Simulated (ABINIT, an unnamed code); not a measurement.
# Excitons of RbHO (P2_1/m) on ever denser meshes, part 2 of 3

How far does the k mesh set the exciton binding of RbHO (P2_1/m)?

ABINIT 10.8.3 and the unnamed code; LDA and many-body steps on it, plane waves. Known limits of the many-body steps: not at the basis limit; no spin-orbit coupling; coarse k mesh; bindings not settled in the k mesh.

So far. Step 4 (Self-energy, 2×2×2 mesh, 65 bands, screening to 98 eV): The gap on the mesh goes from 3.00 eV to 5.51 eV, a correction of +2.51 eV. Step 5 (Excitons): The lowest state lies at 3.965 eV, 1.611 eV under the direct gap.

## (6) Triplet (no exchange term)

Level of this step: Bethe-Salpeter equation on LDA with a scissors shift, plane waves, norm-conserving pseudopotentials (ABINIT).

File run.abi:

```
acell 3*1.0 Angstrom
rprim 
  4.172359117500 0.000000000000 0.000000000000
  0.000000000000 4.156202050000 0.000000000000
  -1.455681873500 0.000000000000 5.771725941300
ntypat 3
znucl 37 1 8
natom 6
typat 1 1 2 2 3 3
xred 
  0.173336760000 0.250000000000 0.288281310000
  0.826663240000 0.750000000000 0.711718690000
  0.477848900000 0.250000000000 0.922349690000
  0.522151100000 0.750000000000 0.077650310000
  0.329041530000 0.250000000000 0.769892590000
  0.670958470000 0.750000000000 0.230107410000
pp_dirpath "pseudos"
pseudos "Rb.upf, H.upf, O.upf"
ecut 36
ngkpt 2 2 2
nshiftk 1
shiftk 0 0 0
kptopt 1
chksymbreak 0
istwfk *1
occopt 1
irdwfk 1
optdriver 99
bs_calctype 1
mbpt_sciss 2.513 eV
bs_loband 13
nband 19
bs_exchange_term 0
bs_coulomb_term 11
bs_coupling 0
bs_algorithm 1
bs_freq_mesh 0 10 0.1 eV
zcut 0.15 eV
ecuteps 3.6
ecutwfn 18
inclvkb 2
irdscr 1
indata_prefix "in"
outdata_prefix "out"
tmpdata_prefix "tmp"
```

Launch:

```
> OMP_NUM_THREADS=1 mpirun -n 4 abinit run.abi > log
```

Numbers of over 12 decimals in the logs are rounded to 6 here.

The log of the run:

```text
.Version 10.8.3 of ABINIT. v10.8.2 released Aug 2026.

 Symmetries : space group P2_1/m (# 11); Bravais mP (primitive monocl.)
[... echo of the input left out ...]
== DATASET  1 ==================================================================
-   mpi_nproc: 4, omp_nthreads: 1 (-1 if OMP is not activated)

--- !DatasetInfo
iteration_state: {dtset: 1, }
dimensions: {natom: 6, nkpt: 8, mband: 19, nsppol: 1, nspinor: 1, nspden: 1, mpw: 2483, }
cutoff_energies: {ecut:  18.0, pawecutdg:  -1.0, }
electrons: {nelect:   3.20000000E+01, charge:   0.00000000E+00, occopt:   1.00000000E+00, tsmear:   1.00000000E-02, }

 Exciton: Calculation of dielectric properties by solving the Bethe-Salpeter equation
 in frequency domain and reciprocal space on a transitions basis set.
 Based on a program developed by L. Reining, V. Olevano, F. Sottile,
 S. Albrecht, and G. Onida. Incorporated in ABINIT by M. Giantomassi.

.Using double precision arithmetic ; gwpc =  8

[... cell and pseudopotentials left out ...]
--------------------------------------------------------------------------------

 ==== K-mesh for the wavefunctions ====
 Number of points in the irreducible wedge :     8
[... list of points left out ...]
 Together with  4 symmetry operations and time-reversal symmetry
 yields     8 points in the full Brillouin Zone.

 ==== Q-mesh for the screening function ====
 Number of points in the irreducible wedge :     8
[... list of points left out ...]
 Together with  4 symmetry operations and time-reversal symmetry
 yields     8 points in the full Brillouin Zone.

 vcoul_init : cutoff-mode = AUXILIARY_FUNCTION
 q-points for optical limit:   1
     1)      0.000010    0.000020    0.000030
 setmesh: FFT mesh size selected  =    24x   24x   32
[...]
Number of electrons calculated from density =   31.9808; Expected =   32.0000
 average of density, n =  0.047349
 r_s =    1.7147
 omega_plasma =   20.9899 [eV]

. Writing resonant excitonic Hamiltonian on file out_BSR; file size=   0.00 [Gb].
 Direct diagonalization of the resonant excitonic Hamiltonian, Matrix size= 96
. Using LAPACK sequential version.
 Excitonic eigenvalues in eV up to n=   32
   3.91711   4.02034   4.20768   4.23166   5.60504   5.86024   5.92362   6.00027
   6.08692   6.13902   6.15848   6.26692   6.32199   6.34489   6.36612   6.39196
   6.42626   6.48597   6.50309   6.50979   6.56343   6.63143   6.70405   6.71322
   6.74911   6.83525   6.85991   6.88472   6.91711   6.94123   6.94774   7.03331

 First excitonic eigenvalue=    3.92 [eV]
 Last  excitonic eigenvalue=    9.25 [eV]

 GW  direct gap       5.58  0.00 [eV]
 EXC direct gap       3.92  0.00 [eV]
 EXC binding energy   1.66  0.00 [eV]

 Excitonic eigenvalues up to the GW energy gap [eV]
  1 (  3.92  0.00)
  2 (  4.02  0.00)
  3 (  4.21  0.00)
  4 (  4.23  0.00)

 Macroscopic dielectric function:
 omega [eV] <KS_RPA_nlf>  <GW_RPA_nlf>  <BSE>
   0.0000   1.6089   0.0000   1.3913   0.0000   1.5671   0.0000
   0.1000   1.6092   0.0011   1.3913   0.0002   1.5674   0.0008
   0.2000   1.6103   0.0021   1.3916   0.0005   1.5681   0.0016
[...]
0.8000   1.6325   0.0094   1.3964   0.0020   1.5842   0.0067
   0.9000   1.6392   0.0109   1.3978   0.0022   1.5889   0.0076

 Writing KS-RPA macroscopic dielectric function without local fields to file: out_RPA_NLF_MDF
 Writing GW-RPA macroscopic dielectric function without local fields to file: out_GW_NLF_MDF
 Writing EXC Macroscopic dielectric function to file: out_EXC_MDF

== END DATASET(S) ==============================================================
================================================================================

 -outvars: echo values of variables after computation  --------
           etotal      0.0000000000E+00
            nband          19
             nkpt           8
          spgroup          11
 [... the other variables as echoed above ...]

 Calculation completed.
```

The lowest triplet lies at 3.917 eV; without spin-orbit coupling triplets are dark, so no spectrum is read.

## (7) Beyond Tamm-Dancoff

run.abi, as its differences from that of step 6:

```diff
@@ -32,5 +32,5 @@
 nband 19
-bs_exchange_term 0
+bs_exchange_term 1
 bs_coulomb_term 11
-bs_coupling 0
+bs_coupling 1
 bs_algorithm 1
```

The log of the run:

```text
.Version 10.8.3 of ABINIT. v10.8.2 released Aug 2026.

 Symmetries : space group P2_1/m (# 11); Bravais mP (primitive monocl.)
[... echo of the input left out ...]
== DATASET  1 ==================================================================
-   mpi_nproc: 4, omp_nthreads: 1 (-1 if OMP is not activated)

--- !DatasetInfo
iteration_state: {dtset: 1, }
dimensions: {natom: 6, nkpt: 8, mband: 19, nsppol: 1, nspinor: 1, nspden: 1, mpw: 2483, }
cutoff_energies: {ecut:  18.0, pawecutdg:  -1.0, }
electrons: {nelect:   3.20000000E+01, charge:   0.00000000E+00, occopt:   1.00000000E+00, tsmear:   1.00000000E-02, }

 Exciton: Calculation of dielectric properties by solving the Bethe-Salpeter equation
 in frequency domain and reciprocal space on a transitions basis set.
 Based on a program developed by L. Reining, V. Olevano, F. Sottile,
 S. Albrecht, and G. Onida. Incorporated in ABINIT by M. Giantomassi.

.Using double precision arithmetic ; gwpc =  8

[... cell and pseudopotentials left out ...]
--------------------------------------------------------------------------------

 ==== K-mesh for the wavefunctions ====
 Number of points in the irreducible wedge :     8
[... list of points left out ...]
 Together with  4 symmetry operations and time-reversal symmetry
 yields     8 points in the full Brillouin Zone.

 ==== Q-mesh for the screening function ====
 Number of points in the irreducible wedge :     8
[... list of points left out ...]
 Together with  4 symmetry operations and time-reversal symmetry
 yields     8 points in the full Brillouin Zone.

 vcoul_init : cutoff-mode = AUXILIARY_FUNCTION
 q-points for optical limit:   1
     1)      0.000010    0.000020    0.000030
 setmesh: FFT mesh size selected  =    24x   24x   32
[...]
q = (  0.000000  1.250016  0.000000) [r.l.u.]
 q = (  0.000000  0.000000  1.735900) [r.l.u.]
 q = (  1.254876  0.000000 -0.437810) [r.l.u.]
 q = (  0.000000  1.250016  0.000000) [r.l.u.]
 q = (  0.000000  0.000000  1.735900) [r.l.u.]
 Number of electrons calculated from density =   31.9808; Expected =   32.0000
 average of density, n =  0.047349
 r_s =    1.7147
 omega_plasma =   20.9899 [eV]

. Writing resonant excitonic Hamiltonian on file out_BSR; file size=   0.00 [Gb].
. Writing coupling excitonic Hamiltonian on file out_BSC; file size=   0.00 [Gb].
. Direct diagonalization of the full excitonic Hamiltonian, Matrix size= 192
. Using LAPACK sequential version to solve FHv = ev with H positive definite.
 First excitonic eigenvalue:    3.99 [eV].
 Last  excitonic eigenvalue:    9.28 [eV].

 GW  direct gap       5.58  0.00 [eV]
 EXC direct gap       3.99  0.00 [eV]
 EXC binding energy   1.59  0.00 [eV]

 Excitonic eigenvalues up to the GW energy gap [eV]
 97 (  3.99  0.00)
 98 (  4.10  0.00)
 99 (  4.30  0.00)
100 (  4.33  0.00)

 Macroscopic dielectric function:
 omega [eV] <KS_RPA_nlf>  <GW_RPA_nlf>  <BSE>
   0.0000   1.6089   0.0000   1.3913   0.0000   1.5424   0.0000
   0.1000   1.6092   0.0011   1.3913   0.0002   1.5426   0.0007
   0.2000   1.6103   0.0021   1.3916   0.0005   1.5433   0.0014
[...]
0.8000   1.6325   0.0094   1.3964   0.0020   1.5578   0.0060
   0.9000   1.6392   0.0109   1.3978   0.0022   1.5620   0.0069

 Writing KS-RPA macroscopic dielectric function without local fields to file: out_RPA_NLF_MDF
 Writing GW-RPA macroscopic dielectric function without local fields to file: out_GW_NLF_MDF
 Writing EXC Macroscopic dielectric function to file: out_EXC_MDF

== END DATASET(S) ==============================================================
================================================================================

 -outvars: echo values of variables after computation  --------
           etotal      0.0000000000E+00
            nband          19
             nkpt           8
          spgroup          11
 [... the other variables as echoed above ...]

 Calculation completed.
```

This step gave:

| Property | Result |
| --- | --- |
| direct gap of the transition levels | 5.575 eV |
| transitions in the window | 96 |
| lowest state | 3.99 eV |
| binding of the lowest state below the direct gap | 1.585 eV |
| Coulomb term of one mesh cell | 1.739 eV |

The binding is 0.91 times the screened Coulomb term of one mesh cell (1.74 eV), so it is not shown settled.

The lowest state lies at 3.990 eV, 1.585 eV under the direct gap.

## (8) Dielectric constant by perturbation theory

This step: unnamed code; DFT, LDA, linear response to an electric field, plane waves, PAW.

ε∞ sets how strongly the crystal screens. Perturbation theory gives it with local fields and without a sum over empty bands.

File input.yaml:

```yaml
crystal:
  lattice:
    - [4.1723591175, 0.0, 0.0]
    - [0.0, 4.15620205, 0.0]
    - [-1.4556818735, 0.0, 5.7717259413]
  atoms:
    - { symbol: Rb, position: [0.17333676, 0.25, 0.28828131] }
    - { symbol: Rb, position: [0.82666324, 0.75, 0.71171869] }
    - { symbol: H, position: [0.4778489, 0.25, 0.92234969] }
    - { symbol: H, position: [0.5221511, 0.75, 0.07765031] }
    - { symbol: O, position: [0.32904153, 0.25, 0.76989259] }
    - { symbol: O, position: [0.67095847, 0.75, 0.23010741] }
kpoints:
  mp_grid: { grid: [6, 6, 4] }
hamiltonian:
  xc: lda
scf:
  occupations: { method: fixed }
dielectric: {}
```

Launch:

```
> dft run input.yaml --threads 4 --pin off --max-ram 7372MiB --backend cpu --events-out ev --progress --plain --runs-dir out
```

The log of the run:

```text
Engine: dft, x86_64-unknown-linux-gnu
Pseudopotentials: kind: paw
Pseudopotential: Rb, paw, valence charge 9, recommended cutoff 420 eV (normal), Rb.paw
Pseudopotential: H, paw, valence charge 1, recommended cutoff 420 eV (normal), H.paw
Pseudopotential: O, paw, valence charge 6, recommended cutoff 420 eV (normal), O.paw
Functional definition: SPW92
  exchange = slater_x
  correlation = pw_c
[...]
site 2:
[...]
site 3:
[...]
site 4:
[...]
0.08955    0.00000   -1.30302
    site 5:
        -1.42420    0.00000    0.10241
         0.00000   -1.59083    0.00000
         0.08955    0.00000   -1.30302
  Z* charge neutrality: 1.744e-3 e pre-enforcement
  solved inside a basis spanned on kpoints, on 6×6×4 k-points, its susceptibility summed on 10×10×8: ε∞ is read to err by 6.0e-3, Z* by 1.0e-2 e (field_mesh: kpoints solves on kpoints); Z* is corrected for what the basis lacks
[key lines of the parts left out:]
SCF converged after 9 iterations
Free energy (F): -7486.106075 eV
Fermi energy:    2.981401 eV
```

Run time: 17 s. Hardware: 4 threads; peak memory 1 GiB.

The field response gives a mean ε∞ of 2.57, which the model screening below takes as its input.

## (9) Model screening

This step: ABINIT 10.8.3; Bethe-Salpeter equation on LDA with a scissors shift, plane waves, norm-conserving pseudopotentials.

run.abi, as its differences from that of step 7:

```diff
@@ -30,9 +30,9 @@
 mbpt_sciss 2.513 eV
-bs_loband 13
-nband 19
+bs_loband 11
+nband 22
 bs_exchange_term 1
-bs_coulomb_term 11
-bs_coupling 1
-bs_algorithm 1
-bs_freq_mesh 0 10 0.1 eV
+bs_coulomb_term 21
+bs_coupling 0
+bs_algorithm 2
+bs_freq_mesh 0 12 0.1 eV
 zcut 0.15 eV
@@ -41,3 +41,6 @@
 inclvkb 2
-irdscr 1
+mdf_epsinf 2.56
+irdden 1
+bs_haydock_niter 300
+bs_haydock_tol -0.02 0
 indata_prefix "in"
```

Launch:

```
> OMP_NUM_THREADS=1 mpirun -n 4 abinit run.abi > log
```

The log of the run:

```text
.Version 10.8.3 of ABINIT. v10.8.2 released Aug 2026.

 Symmetries : space group P2_1/m (# 11); Bravais mP (primitive monocl.)
[... echo of the input left out ...]
== DATASET  1 ==================================================================
-   mpi_nproc: 4, omp_nthreads: 1 (-1 if OMP is not activated)

--- !DatasetInfo
iteration_state: {dtset: 1, }
dimensions: {natom: 6, nkpt: 8, mband: 22, nsppol: 1, nspinor: 1, nspden: 1, mpw: 2483, }
cutoff_energies: {ecut:  18.0, pawecutdg:  -1.0, }
[...]
0.1000   1.9452   0.0012   1.6516   0.0003   1.8812   0.0009
   0.2000   1.9464   0.0024   1.6519   0.0006   1.8821   0.0017
[...]
0.8000   1.9715   0.0106   1.6580   0.0025   1.8999   0.0073
   0.9000   1.9790   0.0122   1.6598   0.0028   1.9051   0.0084

== END DATASET(S) ==============================================================
================================================================================

 -outvars: echo values of variables after computation  --------
           etotal      0.0000000000E+00
            nband          22
             nkpt           8
          spgroup          11
 [... the other variables as echoed above ...]

 Calculation completed.
```

This step gave:

```
direct gap of the transition levels : 5.575 eV
transitions in the window           : 288
Coulomb term of one mesh cell       : 1.718 eV
```

The ε₂ has structure finer than the step of the table below, so its rows give means over 0.5 eV, whole bins alone (the curve runs from 0 to 11.9 eV). Peaks (eV: height): BSE 4.00: 3.02, 6.70: 1.50, 7.70: 2.06, 10.30: 1.20; no electron-hole interaction 5.60: 1.77, 7.10: 1.05, 8.10: 1.68, 9.20: 2.01, 9.80: 1.93, 11.70: 1.63; Kohn-Sham, no shift 3.10: 1.74, 4.60: 1.08, 5.60: 1.68, 6.70: 2.01, 7.30: 1.92, 9.20: 1.63, 10.20: 1.13.

Mean over the three Cartesian directions of q; broadening 0.15 eV; transition window only. Limits: finite bands, cutoff and mesh; no spin-orbit coupling; coarse k mesh; exciton not shown settled in the k mesh. ε₂ against photon energy; means over each step:

| photon energy (eV) | BSE | no electron-hole interaction | Kohn-Sham, no shift |
| --- | --- | --- | --- |
| 0.5 | 0.00457 | 0.00157 | 0.00650 |
| 1.0 | 0.00985 | 0.00323 | 0.0146 |
| 1.5 | 0.0169 | 0.00508 | 0.0277 |
| 2.0 | 0.0278 | 0.00735 | 0.0567 |
| 2.5 | 0.0485 | 0.0103 | 0.180 |
| 3.0 | 0.101 | 0.0144 | 1.19 |
| 3.5 | 0.379 | 0.0209 | 0.910 |
| 4.0 | 2.24 | 0.0325 | 0.228 |
| 4.5 | 1.30 | 0.0599 | 0.682 |
| 5.0 | 0.281 | 0.176 | 0.838 |
| 5.5 | 0.626 | 1.16 | 1.39 |
| 6.0 | 0.982 | 0.946 | 1.04 |
| 6.5 | 1.30 | 0.232 | 1.45 |
| 7.0 | 1.14 | 0.668 | 1.61 |
| 7.5 | 1.38 | 0.839 | 1.61 |
| 8.0 | 1.45 | 1.38 | 1.01 |
| 8.5 | 1.25 | 1.05 | 0.559 |
| 9.0 | 0.688 | 1.43 | 1.08 |
| 9.5 | 0.518 | 1.61 | 1.20 |
| 10.0 | 0.908 | 1.63 | 0.790 |
| 10.5 | 1.01 | 1.03 | 0.735 |
| 11.0 | 0.603 | 0.563 | 0.479 |
| 11.5 | 0.529 | 1.05 | 0.292 |

## (10) Empty states on the mesh, 4×4×2 mesh, 34 bands

This step: DFT, LDA, plane waves, norm-conserving pseudopotentials.

run.abi, as its differences from that of step 9:

```diff
@@ -19,28 +19,15 @@
 ecut 36
-ngkpt 2 2 2
+ngkpt 4 4 2
 nshiftk 1
-shiftk 0 0 0
-kptopt 1
+shiftk 0.11 0.21 0.31
+kptopt 3
 chksymbreak 0
+iscf -2
+irdden 1
 istwfk *1
-occopt 1
-irdwfk 1
-optdriver 99
-bs_calctype 1
-mbpt_sciss 2.513 eV
-bs_loband 11
-nband 22
-bs_exchange_term 1
-bs_coulomb_term 21
-bs_coupling 0
-bs_algorithm 2
-bs_freq_mesh 0 12 0.1 eV
-zcut 0.15 eV
-ecuteps 3.6
-ecutwfn 18
-inclvkb 2
-mdf_epsinf 2.56
-irdden 1
-bs_haydock_niter 300
-bs_haydock_tol -0.02 0
+nband 34
+nbdbuf 4
+tolwfr 1e-09
+nstep 60
+prtvol 0
 indata_prefix "in"
```

The log of the run:

```text
.Version 10.8.3 of ABINIT. v10.8.2 released Aug 2026.

 Symmetries : space group P2_1/m (# 11); Bravais mP (primitive monocl.)
[... echo of the input left out ...]
== DATASET  1 ==================================================================
-   mpi_nproc: 4, omp_nthreads: 1 (-1 if OMP is not activated)

--- !DatasetInfo
iteration_state: {dtset: 1, }
dimensions: {natom: 6, nkpt: 32, mband: 34, nsppol: 1, nspinor: 1, nspden: 1, mpw: 6992, }
cutoff_energies: {ecut:  36.0, pawecutdg:  -1.0, }
[...]
0.11317    0.18096    0.23552    0.24547    0.26727    0.28819    0.30172    0.34513
   0.35985    0.37517    0.38100    0.39221    0.41572    0.44753    0.50471    0.52859
   0.57593    0.59627
 prteigrs : prtvol=0 or 1, do not print more k-points.

== END DATASET(S) ==============================================================
================================================================================

 -outvars: echo values of variables after computation  --------
            nband          34
             nkpt          32
          spgroup          11
 [... the other variables as echoed above ...]

 Calculation completed.
```

Numbers from this step:

```yaml
gap: 3.385 eV
k_of_the_valence_top: 0.0275, 0.0525, -0.345
k_of_the_conduction_bottom: 0.0275, 0.0525, 0.155
least_direct_gap: 3.417 eV
k_points_computed: 32
lowest_point_of_the_top_converged_band_above_the_valence_top: 12.33 eV
```

On this mesh the gap is 3.385 eV.

## (11) Denser, shifted k mesh (4×4×2)

This step: Bethe-Salpeter equation on LDA with a scissors shift, plane waves, norm-conserving pseudopotentials.

run.abi, as its differences from that of step 10:

```diff
@@ -24,10 +24,23 @@
 chksymbreak 0
-iscf -2
+istwfk *1
+occopt 1
+irdwfk 1
+optdriver 99
+bs_calctype 1
+mbpt_sciss 2.513 eV
+bs_loband 11
+nband 22
+bs_exchange_term 1
+bs_coulomb_term 21
+bs_coupling 0
+bs_algorithm 2
+bs_freq_mesh 0 12 0.1 eV
+zcut 0.15 eV
+ecuteps 3
+ecutwfn 18
+inclvkb 2
+mdf_epsinf 2.56
 irdden 1
-istwfk *1
-nband 34
-nbdbuf 4
-tolwfr 1e-09
-nstep 60
-prtvol 0
+bs_haydock_niter 300
+bs_haydock_tol -0.02 0
 indata_prefix "in"
```

The log of the run:

```text
.Version 10.8.3 of ABINIT. v10.8.2 released Aug 2026.

 Symmetries : space group P2_1/m (# 11); Bravais mP (primitive monocl.)
[... echo of the input left out ...]
== DATASET  1 ==================================================================
-   mpi_nproc: 4, omp_nthreads: 1 (-1 if OMP is not activated)

--- !DatasetInfo
iteration_state: {dtset: 1, }
dimensions: {natom: 6, nkpt: 32, mband: 22, nsppol: 1, nspinor: 1, nspden: 1, mpw: 2483, }
cutoff_energies: {ecut:  18.0, pawecutdg:  -1.0, }
[...]
0.1000   1.7760   0.0006   1.5612   0.0002   1.7342   0.0005
   0.2000   1.7766   0.0013   1.5614   0.0004   1.7348   0.0010
[...]
0.8000   1.7896   0.0053   1.5656   0.0017   1.7454   0.0044
   0.9000   1.7934   0.0061   1.5668   0.0019   1.7485   0.0050

== END DATASET(S) ==============================================================
================================================================================

 -outvars: echo values of variables after computation  --------
           etotal      0.0000000000E+00
            nband          22
             nkpt          32
          spgroup          11
 [... the other variables as echoed above ...]

 Calculation completed.
```

This step gave:

```
direct gap of the transition levels : 5.930 eV
transitions in the window           : 1152
Coulomb term of one mesh cell       : 1.082 eV
```

(Part 2 of 3 ends here.)

[Paths, hosts, dates, memory and timing lines, banners, echoed tables and standing remarks are left out of the program output.]

[Logs are printed without paths, hosts, clocks, repeated set-up lines and the standing remarks that a program may print on its own settings, such as how far it seeks lower states.]

[Runs of the session that timed out or met a known fault of the program may be left out.]

[Hosts, paths, dates, database ids (printed as entryN), source tags and the programs' standing remarks are cut or masked in the printed files.]

[G0W0 gaps are taken among the corrected bands and points alone; a level outside them can change the order at an edge.]

[Where the unnamed code stands beside ABINIT at settings called matched, ABINIT's density can come from a denser mesh and the files from another edition; pairs whose starting gaps differed by over 0.03 eV were left out, so agreement reads better than it is.]
